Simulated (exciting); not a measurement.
**Electron–core-hole interaction in the F K spectrum of LiPF6**

Aim: the F K absorption edge of LiPF6 with the electron–hole interaction treated explicitly, and what each term of the kernel does.

Program: exciting sodium. Level of theory: X-ray absorption, core-level Bethe-Salpeter equation, exchange and statically screened direct term, Tamm-Dancoff, all-electron LAPW+lo PBEsol. Results are calculated unless marked as measured.

### Step 1. Set-up

It takes space group R-3 (No. 148, trigonal). Conventional cell: a = 4.803 Å, b = 4.803 Å, c = 12.461 Å, α = 90.00°, β = 90.00°, γ = 120.00°. Nearest to P lie 6 F at 1.62 Å. F has 1 P at 1.62 Å and 1 Li at 1.99 Å nearest. Li has 6 F at 1.99 Å nearest. Farther neighbours and most contacts between anions are not listed.

Coordinates:

```xyz
8
Lattice="2.4013 1.3864 4.1538 -2.4013 1.3864 4.1538 0.0000 -2.7727 4.1538" Properties=species:S:1:pos:R:3 pbc="T T T"
P     0.0000    0.0000    0.0000
F     0.5022   -1.5523    5.0858
F     1.0933    1.2111    5.0858
F    -1.5955    0.3412    5.0858
F    -1.0933   -1.2111    7.3755
F     1.5955   -0.3412    7.3755
F    -0.5022    1.5523    7.3755
Li    0.0000    0.0000    6.2307
```

Differences between curves are given as r.m.s. difference over r.m.s. height.

### Step 2. Ground state

The species files are the program's own, with muffin-tin radii set in the input.

The input, input.xml:

```
<input>
  <title>LiPF6</title>
  <structure speciespath="." autormt="false" epslat="1.0e-5">
    <crystal>
      <basevect>4.5377294607 2.6198593257 7.8494966288</basevect>
      <basevect>-4.5377294607 2.6198593257 7.8494966288</basevect>
      <basevect>0.0000000000 -5.2397186513 7.8494966288</basevect>
    </crystal>
    <species speciesfile="P.xml" rmt="1.717">
      <atom coord="0.0000000000 0.0000000000 0.0000000000"/>
    </species>
    <species speciesfile="F.xml" rmt="1.245">
      <atom coord="0.3260842900 0.1169386000 0.7813682000"/>
      <atom coord="0.7813682000 0.3260842900 0.1169386000"/>
      <atom coord="0.1169386000 0.7813682000 0.3260842900"/>
      <atom coord="0.2186318000 0.6739157100 0.8830614000"/>
      <atom coord="0.8830614000 0.2186318000 0.6739157100"/>
      <atom coord="0.6739157100 0.8830614000 0.2186318000"/>
    </species>
    <species speciesfile="Li.xml" rmt="1.805">
      <atom coord="0.5000000000 0.5000000000 0.5000000000"/>
    </species>
  </structure>
  <groundstate do="fromscratch" xctype="GGA_PBE_SOL" ngridk="3 3 3" rgkmax="6.5" gmaxvr="14" nempty="8" swidth="0.001" maxscl="100" epsengy="1e-5"/>
</input>
```

The run is started by

```bash
> OMP_NUM_THREADS=1 mpirun -n 4 exciting
```

Numbers of over 12 decimals in the logs are rounded to 6 here.

The program printed:

```text
EXCITING SODIUM started
********************************************************************************
* Ground-state run starting from atomic densities                              *
********************************************************************************
+ Starting initialization                                                      +
[... lattice and species ...]
 Spin treatment                             :    spin-unpolarised
 Number of Bravais lattice symmetries       :      12
[...]
+ Self-consistent loop stopped                                                 +
 STATE.OUT is written
********************************************************************************
* Groundstate module stopped                                                   *
********************************************************************************
 Total time spent (seconds)                 :       192.79
- CAUTION! Warnings have been written in file WARNING.OUT !                    -
| EXCITING SODIUM stopped                                                      =
[key lines of the parts left out:]
Total energy                               :      -946.89570198
Fermi energy                               :         0.11610967
```

Elapsed: 3.3 min, on 4 MPI ranks of Intel Xeon at 2.70GHz, shared host.

The warnings file holds hints only, no warning.

The mesh shows a gap of 8.27 eV. Core levels (Dirac, from the valence top):

```csv
atom,level,energy (eV)
P,1s1/2,-2075.6
P,2s1/2,-168.2
P,2p1/2,-119.6
P,2p3/2,-118.7
F,1s1/2,-650.0
```

### Step 3. A richer basis for the empty states

Each species file gets more local orbitals, built from u and its energy derivative at 0.15 Ha and u at 0.9 Ha.

input.xml is that of step 2.

The input, SPECIES.xml, added lines:

```
<lo l="L">  <!-- L = 0, 1, 2 -->
  <wf matchingOrder="0" trialEnergy="0.1500" searchE="false"/>
  <wf matchingOrder="1" trialEnergy="0.1500" searchE="false"/>
  <wf matchingOrder="0" trialEnergy="0.9000" searchE="false"/>
</lo>
```

The run is started by

```bash
> OMP_NUM_THREADS=1 mpirun -n 4 exciting
```

The program printed:

```text
EXCITING SODIUM started
********************************************************************************
* Ground-state run starting from atomic densities                              *
********************************************************************************
+ Starting initialization                                                      +
[... lattice and species ...]
 Spin treatment                             :    spin-unpolarised
 Number of Bravais lattice symmetries       :      12
[...]
+ Self-consistent loop stopped                                                 +
 STATE.OUT is written
********************************************************************************
* Groundstate module stopped                                                   *
********************************************************************************
 Total time spent (seconds)                 :       181.44
- CAUTION! Warnings have been written in file WARNING.OUT !                    -
| EXCITING SODIUM stopped                                                      =
[key lines of the parts left out:]
Total energy                               :      -946.89775694
Fermi energy                               :         0.11668484
```

Run time: 3.1 min. Hardware: 4 MPI ranks.

Against the first ground state the total energy moves by -7 meV an atom and the gap by 0.00 eV.

### Step 4. Screening, kernels and BSE for F atom 2

The absorber has 1 P at 1.62 Å and 1 Li at 1.99 Å (bent, 147°, site symmetry 1).

input.xml, as its differences from that of step 3:

```diff
@@ -23,3 +23,20 @@
   </structure>
-  <groundstate do="fromscratch" xctype="GGA_PBE_SOL" ngridk="3 3 3" rgkmax="6.5" gmaxvr="14" nempty="8" swidth="0.001" maxscl="100" epsengy="1e-5"/>
+  <groundstate do="skip" xctype="GGA_PBE_SOL" ngridk="3 3 3" rgkmax="6.5" gmaxvr="14" nempty="8" swidth="0.001" maxscl="100" epsengy="1e-5"/>
+  <xs xstype="BSE" ngridk="3 3 3" ngridq="3 3 3" vkloff="0.097 0.273 0.493" rgkmax="6.5" nempty="33" gqmax="3" lmaxapwwf="5" lmaxemat="2" broad="0.01654" tevout="true">
+    <energywindow intv="23.746 25.363" points="439"/>
+    <screening screentype="full" nempty="57"/>
+    <BSE xas="true" xasspecies="2" xasatom="1" xasedge="K" bsetype="singlet" nstlxas="1 29"/>
+    <qpointset>
+      <qpoint>0 0 0</qpoint>
+    </qpointset>
+    <plan>
+      <doonly task="xsgeneigvec"/>
+      <doonly task="writepmatxs"/>
+      <doonly task="scrgeneigvec"/>
+      <doonly task="scrwritepmat"/>
+      <doonly task="screen"/>
+      <doonly task="scrcoulint"/>
+      <doonly task="exccoulint"/>
+    </plan>
+  </xs>
 </input>
```

The input, input.xml for the last start (plan only):

```
  <plan>
    <doonly task="bse"/>
  </plan>
```

The run is started by

```bash
> OMP_NUM_THREADS=1 mpirun -n 4 exciting
> OMP_NUM_THREADS=4 exciting
```

The program printed:

```text
| EXCITING SODIUM started for task xsgeneigvec ( 301)                          =
One-shot GS runs for BSE calculations
One-shot GS runs for k+qmt/2 grids
Info(xsgeneigvec): Generating eigenvectors for Q-point      1
Info(xsgeneigvec): Generation of eigenvectors finished
| EXCITING SODIUM started for task writepmatxs ( 320)                          =
Info(writepmatxs): Momentum matrix elements finished
| EXCITING SODIUM started for task scrgeneigvec ( 401)                         =
One-shot GS runs for BSE calculations
One-shot GS runs for k+qmt/2 grids
[...]
Info(setup_bse_block): Setting up RR part of hamiltonian
Info(setup_bse_block): Singlet spin state
Info(bse): Diagonalizing RR Hamiltonian (TDA)
Info(bse): Invoking Lapack routine ZHEEVR
      1566 eigen solutions found in the interval:
         i1=       1 i2=    1566
Info(bse): Writing excition energies and oscillator strengths to text file.
Info(makespectrum_dist): Making spectrum using formula for coupling with time reversed AR basis.
Info(makespectrum_dist): Using formalism for vanishing momentum transfer.
Info(writederived): Writing quantities derived from the macroscopic dielectric function.
Info(bselauncher): Spectrum finished for iqmt=  1
Info(bselauncher): All done for BSE type singlet
```

It took 24 min on 4 MPI ranks.

Wall time by task: xsgeneigvec 37 s, writepmatxs 15 s, scrgeneigvec 42 s, scrwritepmat 17 s, screen 7.7 min, scrcoulint 9.3 min, exccoulint 5.3 min, bse 4.8 s.

The F K spectrum of F atom 2 (energy from the Kohn–Sham onset, core level to the lowest empty state found on the meshes used, 658.16 eV; the ground-state mesh sets it, and the shifted mesh has its lowest transition 0.23 eV above it; Im ε scaled to the maximum of the singlet run; cut below the end of the band set):

```csv
E (eV),isotropic,ε ⊥ c,ε ∥ c
-8.0,0.02,0.02,0.02
-7.5,0.02,0.02,0.02
-7.0,0.03,0.03,0.03
-6.5,0.04,0.04,0.04
-6.0,0.07,0.07,0.07
-5.5,0.13,0.13,0.13
-5.0,0.30,0.30,0.29
-4.5,0.79,0.80,0.78
-4.0,0.53,0.54,0.53
-3.5,0.21,0.21,0.20
-3.0,0.11,0.11,0.11
-2.5,0.09,0.09,0.09
-2.0,0.09,0.09,0.10
-1.5,0.14,0.14,0.15
-1.0,0.24,0.23,0.25
-0.5,0.28,0.28,0.28
0.0,0.37,0.37,0.38
0.5,0.74,0.75,0.73
1.0,0.90,0.92,0.87
1.5,0.47,0.48,0.44
2.0,0.46,0.48,0.41
2.5,0.46,0.48,0.43
3.0,0.41,0.42,0.40
3.5,0.36,0.37,0.35
4.0,0.38,0.38,0.39
4.5,0.43,0.41,0.45
5.0,0.47,0.47,0.48
5.5,0.46,0.44,0.50
6.0,0.30,0.27,0.36
6.5,0.22,0.20,0.27
7.0,0.19,0.17,0.23
7.5,0.16,0.14,0.19
8.0,0.13,0.12,0.14
8.5,0.10,0.10,0.10
9.0,0.09,0.09,0.09
9.5,0.07,0.07,0.07
10.0,0.07,0.08,0.06
10.5,0.07,0.08,0.06
11.0,0.07,0.08,0.06
11.5,0.07,0.08,0.06
12.0,0.08,0.09,0.06
12.5,0.09,0.11,0.06
13.0,0.09,0.10,0.06
13.5,0.08,0.09,0.07
14.0,0.08,0.08,0.07
14.5,0.07,0.07,0.07
15.0,0.06,0.06,0.06
15.5,0.06,0.06,0.05
16.0,0.06,0.06,0.05
16.5,0.06,0.06,0.06
17.0,0.07,0.06,0.08
17.5,0.07,0.06,0.08
18.0,0.07,0.06,0.08
18.5,0.07,0.06,0.08
```

Maxima (height): -4.4 eV (0.87), 0.8 eV (1.00), 2.2 eV (0.48) and 5.2 eV (0.50).

The Hamiltonian has 1566 rows. The lowest groups of eigenvalues and the brightest ones, on the scale above (the program counts from the shifted mesh's onset, 0.23 eV higher). Core spinors bring spin-forbidden partners, so dark means forbidden by spin or by symmetry, and the shifted mesh splits states that symmetry would keep together:

```csv
energy (eV),states within 10 meV,relative strength
-4.418,1,dark
-4.363,1,1.00
-1.181,2,0.068
-0.920,2,0.037
-0.764,2,0.053
-0.658,2,0.015
0.762,1,0.40
0.773,1,0.39
1.011,1,0.31
2.014,2,0.11
2.259,2,0.12
```

### Step 5. Independent particles

input.xml, as its differences from that of step 4:

```diff
@@ -27,3 +27,3 @@
     <screening screentype="full" nempty="57"/>
-    <BSE xas="true" xasspecies="2" xasatom="1" xasedge="K" bsetype="singlet" nstlxas="1 29"/>
+    <BSE xas="true" xasspecies="2" xasatom="1" xasedge="K" bsetype="IP" nstlxas="1 29"/>
     <qpointset>
@@ -32,9 +32,3 @@
     <plan>
-      <doonly task="xsgeneigvec"/>
-      <doonly task="writepmatxs"/>
-      <doonly task="scrgeneigvec"/>
-      <doonly task="scrwritepmat"/>
-      <doonly task="screen"/>
-      <doonly task="scrcoulint"/>
-      <doonly task="exccoulint"/>
+      <doonly task="bse"/>
     </plan>
```

The run is started by

```bash
> OMP_NUM_THREADS=4 exciting
```

The program printed:

```text
| EXCITING SODIUM started for task bse ( 445)                                  =
Info(bselauncher): Init time:    0.771247
Info(bselauncher): Setting up and diagonalizing BSE Hamiltonian.
Info(bselauncher): Using momentum transfer vectors from list :   1 to  1
Info(bselauncher): Distributing qmt-points over   1 processes.
Info(bselauncher): BSE type: IP
Info(bselauncher): Momentum transfer list index: iqmt=  1
Info(bselauncher): Momentum transfer: vqmtl=   0.000   0.000   0.000
Info(bse): Inspecting occupations...
Info(setranges_modxs): Number of non-reduced k-points:       27
[...]
highest unoccupied state:  54
  Opening gap with a scissor of:      0.000/H      0.000/eV
Info(select_transitions): Number of participating transitions:    1566
Info(bse): Selecting transitions...
Info(bse):bsegap (eV):   658.388220
Info(bse): IP requested, nothing much to do
Info(bse): Writing excition energies and oscillator strengths to text file.
Info(makespectrum_dist): Making spectrum using formula for coupling with time reversed AR basis.
Info(makespectrum_dist): Using formalism for vanishing momentum transfer.
Info(writederived): Writing quantities derived from the macroscopic dielectric function.
Info(bselauncher): Spectrum finished for iqmt=  1
Info(bselauncher): All done for BSE type IP
```

The job ended after 3 s (4 threads).

Maxima (height): 1.3 eV (0.31), 6.3 eV (0.42), 9.8 eV (0.76) and 15.0 eV (0.16). Against the singlet run the r.m.s. difference is 100 %. Moving the earlier curve by +5.6 eV leaves 50 %. The highest maximum lies at 9.8 eV (0.76), against 0.8 eV (1.00).

### Step 6. Exchange alone

input.xml, as its differences from that of step 5:

```diff
@@ -27,3 +27,3 @@
     <screening screentype="full" nempty="57"/>
-    <BSE xas="true" xasspecies="2" xasatom="1" xasedge="K" bsetype="IP" nstlxas="1 29"/>
+    <BSE xas="true" xasspecies="2" xasatom="1" xasedge="K" bsetype="RPA" nstlxas="1 29"/>
     <qpointset>
```

The run is started by

```bash
> OMP_NUM_THREADS=4 exciting
```

The program printed:

```text
| EXCITING SODIUM started for task bse ( 445)                                  =
Info(bselauncher): Init time:    0.951412
Info(bselauncher): Setting up and diagonalizing BSE Hamiltonian.
Info(bselauncher): Using momentum transfer vectors from list :   1 to  1
Info(bselauncher): Distributing qmt-points over   1 processes.
Info(bselauncher): BSE type: RPA
Info(bselauncher): Momentum transfer list index: iqmt=  1
Info(bselauncher): Momentum transfer: vqmtl=   0.000   0.000   0.000
Info(bse): Inspecting occupations...
Info(setranges_modxs): Number of non-reduced k-points:       27
[...]
Info(setup_bse_block): Setting up RR part of hamiltonian
Info(setup_bse_block): Using RPA approximation
Info(bse): Diagonalizing RR Hamiltonian (TDA)
Info(bse): Invoking Lapack routine ZHEEVR
      1566 eigen solutions found in the interval:
         i1=       1 i2=    1566
Info(bse): Writing excition energies and oscillator strengths to text file.
Info(makespectrum_dist): Making spectrum using formula for coupling with time reversed AR basis.
Info(makespectrum_dist): Using formalism for vanishing momentum transfer.
Info(writederived): Writing quantities derived from the macroscopic dielectric function.
Info(bselauncher): Spectrum finished for iqmt=  1
Info(bselauncher): All done for BSE type RPA
```

The job ended after 7.5 s (4 threads).

Maxima (height): 1.4 eV (0.30), 6.3 eV (0.41), 9.8 eV (0.77) and 15.0 eV (0.17). The spectrum differs from the independent-particle run by 2 % r.m.s.

### Step 7. Coarser mesh

Changed against the first singlet run: k mesh from 3×3×3 to 2×2×2.

input.xml, as its differences from that of step 6:

```diff
@@ -24,6 +24,6 @@
   <groundstate do="skip" xctype="GGA_PBE_SOL" ngridk="3 3 3" rgkmax="6.5" gmaxvr="14" nempty="8" swidth="0.001" maxscl="100" epsengy="1e-5"/>
-  <xs xstype="BSE" ngridk="3 3 3" ngridq="3 3 3" vkloff="0.097 0.273 0.493" rgkmax="6.5" nempty="33" gqmax="3" lmaxapwwf="5" lmaxemat="2" broad="0.01654" tevout="true">
+  <xs xstype="BSE" ngridk="2 2 2" ngridq="2 2 2" vkloff="0.097 0.273 0.493" rgkmax="6.5" nempty="33" gqmax="3" lmaxapwwf="5" lmaxemat="2" broad="0.01654" tevout="true">
     <energywindow intv="23.746 25.363" points="439"/>
     <screening screentype="full" nempty="57"/>
-    <BSE xas="true" xasspecies="2" xasatom="1" xasedge="K" bsetype="RPA" nstlxas="1 29"/>
+    <BSE xas="true" xasspecies="2" xasatom="1" xasedge="K" bsetype="singlet" nstlxas="1 29"/>
     <qpointset>
@@ -32,3 +32,9 @@
     <plan>
-      <doonly task="bse"/>
+      <doonly task="xsgeneigvec"/>
+      <doonly task="writepmatxs"/>
+      <doonly task="scrgeneigvec"/>
+      <doonly task="scrwritepmat"/>
+      <doonly task="screen"/>
+      <doonly task="scrcoulint"/>
+      <doonly task="exccoulint"/>
     </plan>
```

The input, input.xml for the last start (plan only):

```
  <plan>
    <doonly task="bse"/>
  </plan>
```

The run is started by

```bash
> OMP_NUM_THREADS=1 mpirun -n 4 exciting
> OMP_NUM_THREADS=4 exciting
```

The program printed:

```text
| EXCITING SODIUM started for task xsgeneigvec ( 301)                          =
One-shot GS runs for BSE calculations
One-shot GS runs for k+qmt/2 grids
Info(xsgeneigvec): Generating eigenvectors for Q-point      1
Info(xsgeneigvec): Generation of eigenvectors finished
| EXCITING SODIUM started for task writepmatxs ( 320)                          =
Info(writepmatxs): Momentum matrix elements finished
| EXCITING SODIUM started for task scrgeneigvec ( 401)                         =
One-shot GS runs for BSE calculations
One-shot GS runs for k+qmt/2 grids
[...]
Info(setup_bse_block): Setting up RR part of hamiltonian
Info(setup_bse_block): Singlet spin state
Info(bse): Diagonalizing RR Hamiltonian (TDA)
Info(bse): Invoking Lapack routine ZHEEVR
       464 eigen solutions found in the interval:
         i1=       1 i2=     464
Info(bse): Writing excition energies and oscillator strengths to text file.
Info(makespectrum_dist): Making spectrum using formula for coupling with time reversed AR basis.
Info(makespectrum_dist): Using formalism for vanishing momentum transfer.
Info(writederived): Writing quantities derived from the macroscopic dielectric function.
Info(bselauncher): Spectrum finished for iqmt=  1
Info(bselauncher): All done for BSE type singlet
```

It took 5.1 min on 4 MPI ranks.

These settings are cheaper. The spectrum differs from the singlet run by 8 % r.m.s. The first bright state moves from -4.36 to -4.27 eV. The lowest bare transition of this run lies at 0.48 eV, against 0.23. A coarse mesh samples few band energies, and it inflates the long-range part of the attraction.

```csv
E (eV),first run,this run
-7.0,0.03,0.03
-6.0,0.07,0.06
-5.0,0.30,0.25
-4.0,0.53,0.63
-3.0,0.11,0.12
-2.0,0.09,0.10
-1.0,0.24,0.21
0.0,0.37,0.33
1.0,0.90,0.91
2.0,0.46,0.48
3.0,0.41,0.39
4.0,0.38,0.40
5.0,0.47,0.49
6.0,0.30,0.33
7.0,0.19,0.18
8.0,0.13,0.13
9.0,0.09,0.08
10.0,0.07,0.07
11.0,0.07,0.08
12.0,0.08,0.08
13.0,0.09,0.09
14.0,0.08,0.08
15.0,0.06,0.06
16.0,0.06,0.07
17.0,0.07,0.06
18.0,0.07,0.08
```

### Step 8. From independent particles to the full kernel

```csv
level,curve passes 0.15 (eV),highest maximum (eV),its height
IP,0.6,9.8,0.76
RPA,0.7,9.8,0.77
singlet,-5.3,0.8,1.00
```

```csv
E (eV),IP,RPA,singlet
-7.0,0.00,0.00,0.03
-6.0,0.01,0.00,0.07
-5.0,0.01,0.01,0.30
-4.0,0.01,0.01,0.53
-3.0,0.01,0.01,0.11
-2.0,0.01,0.01,0.09
-1.0,0.02,0.02,0.24
0.0,0.06,0.06,0.37
1.0,0.24,0.23,0.90
2.0,0.15,0.15,0.46
3.0,0.10,0.09,0.41
4.0,0.26,0.25,0.38
5.0,0.36,0.35,0.47
6.0,0.41,0.40,0.30
7.0,0.40,0.39,0.19
8.0,0.52,0.51,0.13
9.0,0.69,0.69,0.09
10.0,0.74,0.75,0.07
11.0,0.37,0.38,0.07
12.0,0.22,0.23,0.08
13.0,0.16,0.17,0.09
14.0,0.15,0.15,0.08
15.0,0.16,0.17,0.06
16.0,0.14,0.15,0.06
17.0,0.11,0.11,0.07
18.0,0.10,0.10,0.07
```

### Step 9. Results

```json
{"absorber and edge": "F K, atom 2", "surroundings": "1 P at 1.62 Å and 1 Li at 1.99 Å (bent, 147°, site symmetry 1)", "first bright state": "-4.36 eV from the Kohn–Sham onset, on this mesh", "highest maximum": "0.8 eV", "cost of the BSE run": "24 min on 4 MPI ranks of Intel Xeon at 2.70GHz, shared host; the last task ran on as many threads"}
```

What this shows: Is a core exciton bound? Yes on this mesh: the first bright state (over 5 % of the brightest) lies at -4.36 eV from the Kohn–Sham onset and at -4.59 eV from the lowest bare transition of its own mesh; weaker or dark states reach down to -4.42 eV. Exchange alone changes the independent-particle spectrum by 2 % r.m.s. With 27 k points the binding energies are rough, and fine structure above the first lines is partly noise of the mesh. The kernel cutoff is low for a compact core orbital, so the effect of exchange is a lower bound. The zero comes from the unshifted 3×3×3 ground-state mesh; it is exact only where the band minimum lies on that mesh. The Kohn–Sham onset, 658 eV, is no photon energy: the scale needs a rigid shift. No quasiparticle correction widens the gap or stretches the bands. Vibrations and energy-dependent lifetimes are left out. The structure is a Materials Project entry, computed there, and may be a hypothetical form.

[Banner, clock and machine lines of the logs are left out without a mark of their own.]

[Logs are printed without paths, hosts, clocks, repeated set-up lines and the standing remarks that a program may print on its own settings, such as how far it seeks lower states.]

[Hosts, paths, dates, database ids (printed as entryN), source tags and the programs' standing remarks are cut or masked in the printed files.]
